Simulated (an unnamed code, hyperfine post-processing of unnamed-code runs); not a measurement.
# A contact shift by hand: 23Na in Na4CoO3

A spin-polarised calculation (DFT, PBEsol+U, plane-wave PAW, default files (PAW set soft_2), collinear spin, scalar-relativistic; the unnamed code) with all Co moments parallel (S = 1.5 each) puts a spin density ρ↑ − ρ↓ of 0.08907 e/Å³, counted along the moments, at one Na nucleus (3 Co through links of 88 to 95° (3) and 117° (1)). Take g = 2, spin-only moments and Θ = 0 K (a pure Curie law); γ/2π of 23Na is 11.2688 MHz/T.

**Task.** Find the contact field, the hyperfine constant and the contact shift at 330 K and 400 K, supposing that the crystal is a paramagnet with these local moments at both.

1. A spin density ρ_s carries a moment density μB ρ_s, and the contact field is B_c = (2μ₀/3) μB ρ_s. For 1 e/Å³ that is 7.769 T, so B_c = 0.692 T.

2. With H = A S·I summed over the ions, A = γB_c/(2πS) = 11.2688 × 0.692 / 1.5 = 5.20 MHz.

3. In a field B0 the paramagnet reaches only a fraction of saturation, M/M_sat = g μB (S + 1) B0 / [3 k_B (T − Θ)]. At 330 K this is 3.3925e-03 per tesla, or 3.97 % at 11.7 T.

4. The shift is that fraction of B_c over B0, so B0 drops out: δ = 0.692 × 3.3925e-03 × 10⁶ = 2350 ppm at 330 K.

5. At 400 K it scales by (330 − Θ)/(400 − Θ) = 0.825, to 1940 ppm.

6. The sign says that the spin at the nucleus is parallel to the Co moments, as where half-filled orbitals delocalise onto the site. Over this level and the 2 others of the session's ladder with the same moment and an open gap (any hybrids aside), the field runs from 0.191 to 0.695 T. Orbital and pseudocontact parts are not included.

Measured cost: 1.8 min on 4 threads of Arm Neoverse N1, shared host (unnamed code, SCF and fields at the nuclei, PBEsol+U, spin-polarised, Na4CoO3, 16 atoms, k-mesh 5×5×3, cutoff 420 eV).

[Hosts, paths, dates, database ids (printed as entryN), source tags and the programs' standing remarks are cut or masked in the printed files.]
